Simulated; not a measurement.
**SrBiClO2 (model structure): convergence and level of theory in optics**

How far do the settings move the optical read-outs of SrBiClO2 (model structure)? The cell was made here by substitution or stacking, whether or not such a phase is known.

Program: an electronic-structure code. Level of theory: DFT, PBE, plane-wave PAW, default files, scalar-relativistic, independent-particle optical response without local fields. Results are calculated unless marked as measured.

This is a report of a sequence of runs, with most program output left out.

### 1. Starting point

The cell holds 5 atoms: 1 Bi, 1 Sr, 1 Cl and 2 O. Cell: a = 5.619 Å, b = 8.884 Å, c = 32.054 Å, α = 90.0°, β = 90.0°, γ = 18.4°. All Ba replaced by Sr in a single layer of BaBiClO2. Vacuum lies along c. The height across the vacuum is the one that the program set for its solve, not the one typed.

### 2. Relaxation

Spectra hang on bond lengths, so the cell is first brought to its minimum.

This step: DFT, PBE, plane-wave PAW, default files, scalar-relativistic, relaxation.

input.yaml reads:

```yaml
crystal:
  lattice:
    - [5.61868564, 0.0, 0.0]
    - [8.42802845, 2.80934282, 0.0]
    - [0.0, 0.0, 20.25540317]
  atoms:
    - { symbol: Bi, position: [0.0, 0.0, 0.39812349] }
    - { symbol: Sr, position: [0.5, 0.0, 0.52331629] }
    - { symbol: Cl, position: [0.0, 0.0, 0.60187651] }
    - { symbol: O, position: [0.5, 0.5, 0.44357986] }
    - { symbol: O, position: [0.0, 0.5, 0.44357986] }
  periodic: [true, true, false]
kpoints:
  mp_grid: { grid: [15, 15, 1] }
scf:
  occupations: { method: fermi_dirac, width: 0.05 }
hamiltonian:
  xc: pbe
  pseudopotentials: { kind: paw }
output:
  forces: true
  stress: true
relax:
  f_tol: 0.02
  max_steps: 50
  cell: {}
```

Command:

```
$ dft run input.yaml --threads 4 --pin off --max-ram 8192MiB --backend cpu --events-out ev --progress --plain --runs-dir out
```

Elapsed: 34 s, on 4 threads of AMD EPYC 9R45, shared host; peak memory 1 GiB; 2.2 min of CPU time.

With the open boundary the program solves in a cell lengthened to 32.1 Å along the normal; volumes below are of that cell.

The steps of the relaxation:

| step | energy less that of the first step (eV) | largest force component (eV/Å) | volume (Å³) |
| --- | --- | --- | --- |
| 1 | 0.0000 | 0.9872 | 505.97 |
| 2 | -0.1608 | 0.3425 | 506.92 |
| 3 | -0.1947 | 0.0542 | 512.13 |
| 4 | -0.1952 | 0.0070 | 512.32 |
| 5* | -0.1975 | 0.0071 | 512.32 |
| 6 | -0.1974 | 0.0012 | 512.85 |
| 7* | -0.1975 | 0.0012 | 512.85 |

Relaxation steps marked * repeat the geometry before them on a plane-wave basis chosen anew for their cell, so energy and pressure can jump there.

The run keeps the 8 symmetry operations that it works with, so distortions that break them were not tested.

| cell as run | before | after | change |
| --- | --- | --- | --- |
| a (Å) | 5.619 | 5.657 | +0.7 % |
| b (Å) | 8.884 | 8.944 | +0.7 % |

The atoms that moved most (Å, along periodic axes as changes of fractional coordinates times the final cell, across vacuum about the mean position):

| atom | dx | dy | dz | length |
| --- | --- | --- | --- | --- |
| Cl3 | 0.000 | 0.000 | -0.323 | 0.323 |
| O4 | 0.000 | 0.000 | 0.089 | 0.089 |
| O5 | 0.000 | 0.000 | 0.089 | 0.089 |
| Bi1 | 0.000 | 0.000 | 0.082 | 0.082 |
| Sr2 | 0.000 | 0.000 | 0.064 | 0.064 |

The relaxation ends with a largest force component of 0.0012 eV/Å.

### 3. Spectrum

With the density converged, the vertical transitions are summed over the zone.

This step: DFT, PBE, plane-wave PAW, default files, scalar-relativistic, independent-particle optical response without local fields.

input.yaml reads:

```yaml
crystal:
  lattice:
    - [5.6567740252, 1.01e-08, 0.0]
    - [8.4851610328, 2.8283870277, 0.0]
    - [0.0, 0.0, 32.0541991344]
  atoms:
    - { symbol: Bi, position: [0.0, 0.0, 0.2541370684] }
    - { symbol: Sr, position: [0.5, 0.0, 0.3326709727] }
    - { symbol: Cl, position: [0.0, 0.0, 0.3702543255] }
    - { symbol: O, position: [0.5, 0.5, 0.2830720502] }
    - { symbol: O, position: [0.0, 0.5, 0.2830720502] }
  periodic: [true, true, false]
kpoints:
  mp_grid: { grid: [15, 15, 1] }
scf:
  occupations: { method: fixed }
hamiltonian:
  xc: pbe
  pseudopotentials: { kind: paw }
output:
  optics:
    e_range: [0, 20]
    de: 0.05
    sigma: 0.1
    nscf_kmesh: { grid: [20, 20, 1] }
    bands: { spectra_wanted_up_to: 20 }
```

Elapsed: 2.7 min, on 4 threads; peak memory 3.8 GiB.

This step gave:

- static polarisability along x: 2.170 Å
- onset (0.5 % absorbance, or the direct gap if higher): 1.681 eV
- strongest absorbance peak: 9.104 eV
- peak absorbance: 13.39 %
- least direct gap on the mesh: 1.532 eV
- bands summed: 167
- spectra valid up to: 28.31 eV
- program's estimate of the k-sum error in Im epsilon: 0.51 %
- electrons in the f-sum: 33.77

The absorbance of the free sheet, E ∥ x or y has structure finer than the step of the table below, so its rows give means over 0.5 eV, whole bins alone (the curve runs from 0 to 20 eV). Peaks (eV: height): 4.40: 7.40, 4.75: 7.34, 5.55: 11.1, 7.60: 10.3, 9.10: 13.4, 14.35: 8.83, 17.45: 6.63.

Absorbance of the free sheet, E ∥ x or y against photon energy; means over each step:

| photon energy (eV) | absorbance of the free sheet, E ∥ x or y (%) |
| --- | --- |
| 1.0 | 0 |
| 1.5 | 0.188 |
| 2.0 | 0.876 |
| 2.5 | 0.745 |
| 3.0 | 0.623 |
| 3.5 | 1.17 |
| 4.0 | 4.18 |
| 4.5 | 6.57 |
| 5.0 | 6.92 |
| 5.5 | 10.1 |
| 6.0 | 9.33 |
| 6.5 | 8.41 |
| 7.0 | 8.04 |
| 7.5 | 8.90 |
| 8.0 | 9.32 |
| 8.5 | 9.36 |
| 9.0 | 11.2 |
| 9.5 | 9.80 |
| 10.0 | 8.04 |
| 10.5 | 7.34 |
| 11.0 | 5.83 |
| 11.5 | 5.83 |
| 12.0 | 5.46 |
| 12.5 | 6.08 |
| 13.0 | 5.93 |
| 13.5 | 6.47 |
| 14.0 | 7.52 |
| 14.5 | 7.82 |
| 15.0 | 6.76 |
| 15.5 | 5.97 |
| 16.0 | 5.21 |
| 16.5 | 5.39 |
| 17.0 | 5.91 |
| 17.5 | 6.33 |
| 18.0 | 5.75 |
| 18.5 | 4.45 |
| 19.0 | 3.72 |
| 19.5 | 3.62 |

### 4. Functional PBEsol

The cell stays as it is, so only the potential changes with the functional.

This step: DFT, PBEsol, plane-wave PAW, default files, scalar-relativistic, independent-particle optical response without local fields.

input.yaml: that of step 3 with these lines changed.

```diff
@@ -17,3 +17,3 @@
 hamiltonian:
-  xc: pbe
+  xc: pbesol
   pseudopotentials: { kind: paw }
```

It took 2.7 min on 4 threads; peak memory 3.8 GiB.

Read-outs, printed or worked out from the files:

* static polarisability along x: 2.210 Å
* onset (0.5 % absorbance, or the direct gap if higher): 1.687 eV
* strongest absorbance peak: 9.033 eV
* peak absorbance: 13.50 %
* least direct gap on the mesh: 1.529 eV
* spectra valid up to: 28.33 eV
* program's estimate of the k-sum error in Im epsilon: 0.53 %
* electrons in the f-sum: 33.88

The absorbance of the free sheet has structure finer than the step of the table below, so its rows give means over 0.5 eV, whole bins alone (the curve runs from 0 to 20 eV). Peaks (eV: height): base run 4.40: 7.40, 4.75: 7.34, 5.55: 11.1, 7.60: 10.3, 9.10: 13.4, 14.35: 8.83, 17.45: 6.63; functional PBEsol 4.70: 7.82, 5.55: 11.6, 7.60: 10.9, 9.05: 13.5, 14.40: 8.64.

The runs together. Table of absorbance of the free sheet by photon energy; means over each step:

| photon energy (eV) | base run (%) | functional PBEsol (%) |
| --- | --- | --- |
| 1.0 | 0 | 0 |
| 1.5 | 0.188 | 0.184 |
| 2.0 | 0.876 | 0.885 |
| 2.5 | 0.745 | 0.791 |
| 3.0 | 0.623 | 0.684 |
| 3.5 | 1.17 | 1.27 |
| 4.0 | 4.18 | 4.32 |
| 4.5 | 6.57 | 6.79 |
| 5.0 | 6.92 | 6.58 |
| 5.5 | 10.1 | 10.2 |
| 6.0 | 9.33 | 9.56 |
| 6.5 | 8.41 | 8.97 |
| 7.0 | 8.04 | 8.26 |
| 7.5 | 8.90 | 9.39 |
| 8.0 | 9.32 | 9.76 |
| 8.5 | 9.36 | 9.31 |
| 9.0 | 11.2 | 11.5 |
| 9.5 | 9.80 | 9.55 |
| 10.0 | 8.04 | 7.91 |
| 10.5 | 7.34 | 7.33 |
| 11.0 | 5.83 | 5.73 |
| 11.5 | 5.83 | 5.79 |
| 12.0 | 5.46 | 5.55 |
| 12.5 | 6.08 | 6.26 |
| 13.0 | 5.93 | 6.05 |
| 13.5 | 6.47 | 6.57 |
| 14.0 | 7.52 | 7.57 |
| 14.5 | 7.82 | 7.93 |
| 15.0 | 6.76 | 6.41 |
| 15.5 | 5.97 | 5.87 |
| 16.0 | 5.21 | 5.18 |
| 16.5 | 5.39 | 5.51 |
| 17.0 | 5.91 | 5.95 |
| 17.5 | 6.33 | 6.33 |
| 18.0 | 5.75 | 5.57 |
| 18.5 | 4.45 | 4.18 |
| 19.0 | 3.72 | 3.64 |
| 19.5 | 3.62 | 3.69 |

The static polarisability goes from 2.17 to 2.21 Å, the least direct gap stays at 1.53 eV, the onset goes from 1.68 to 1.69 eV and the strongest peak goes from 9.10 to 9.03 eV, at about the same cost.

### 5. Summary of results

| Quantity | Value |
| --- | --- |
| static polarisability along x | 2.17 Å |
| onset (0.5 % absorbance, or the direct gap if higher) | 1.68 eV |
| strongest absorbance peak | 9.10 eV |
| peak absorbance | 13.4 % |

In words: The static polarisability moves in “functional PBEsol” (+2 %). In the base run the highest peak of the absorbance is 13.4 % of normally incident light, at 9.10 eV (E ∥ x, up to 20 eV). Excitons and phonon-assisted transitions are missing, and so are local fields; PBE gaps are as a rule too small, which pulls the onset down and the polarisability up, while the missing spin-orbit coupling works the other way with such heavy atoms. In the base run ε includes the program's bounded estimate of what the bands above those summed add. Spin-orbit coupling is left out although heavy atoms are present. In the base run the cell is 32.1 Å high, and the in-plane polarisability is (ε − 1) times that height over 4π; a run in another cell uses its own height.

[Logs are printed without paths, hosts, clocks, repeated set-up lines and the standing remarks that a program may print on its own settings, such as how far it seeks lower states.]

[Hosts, paths, dates, database ids (printed as entryN), source tags and the programs' standing remarks are cut or masked in the printed files.]
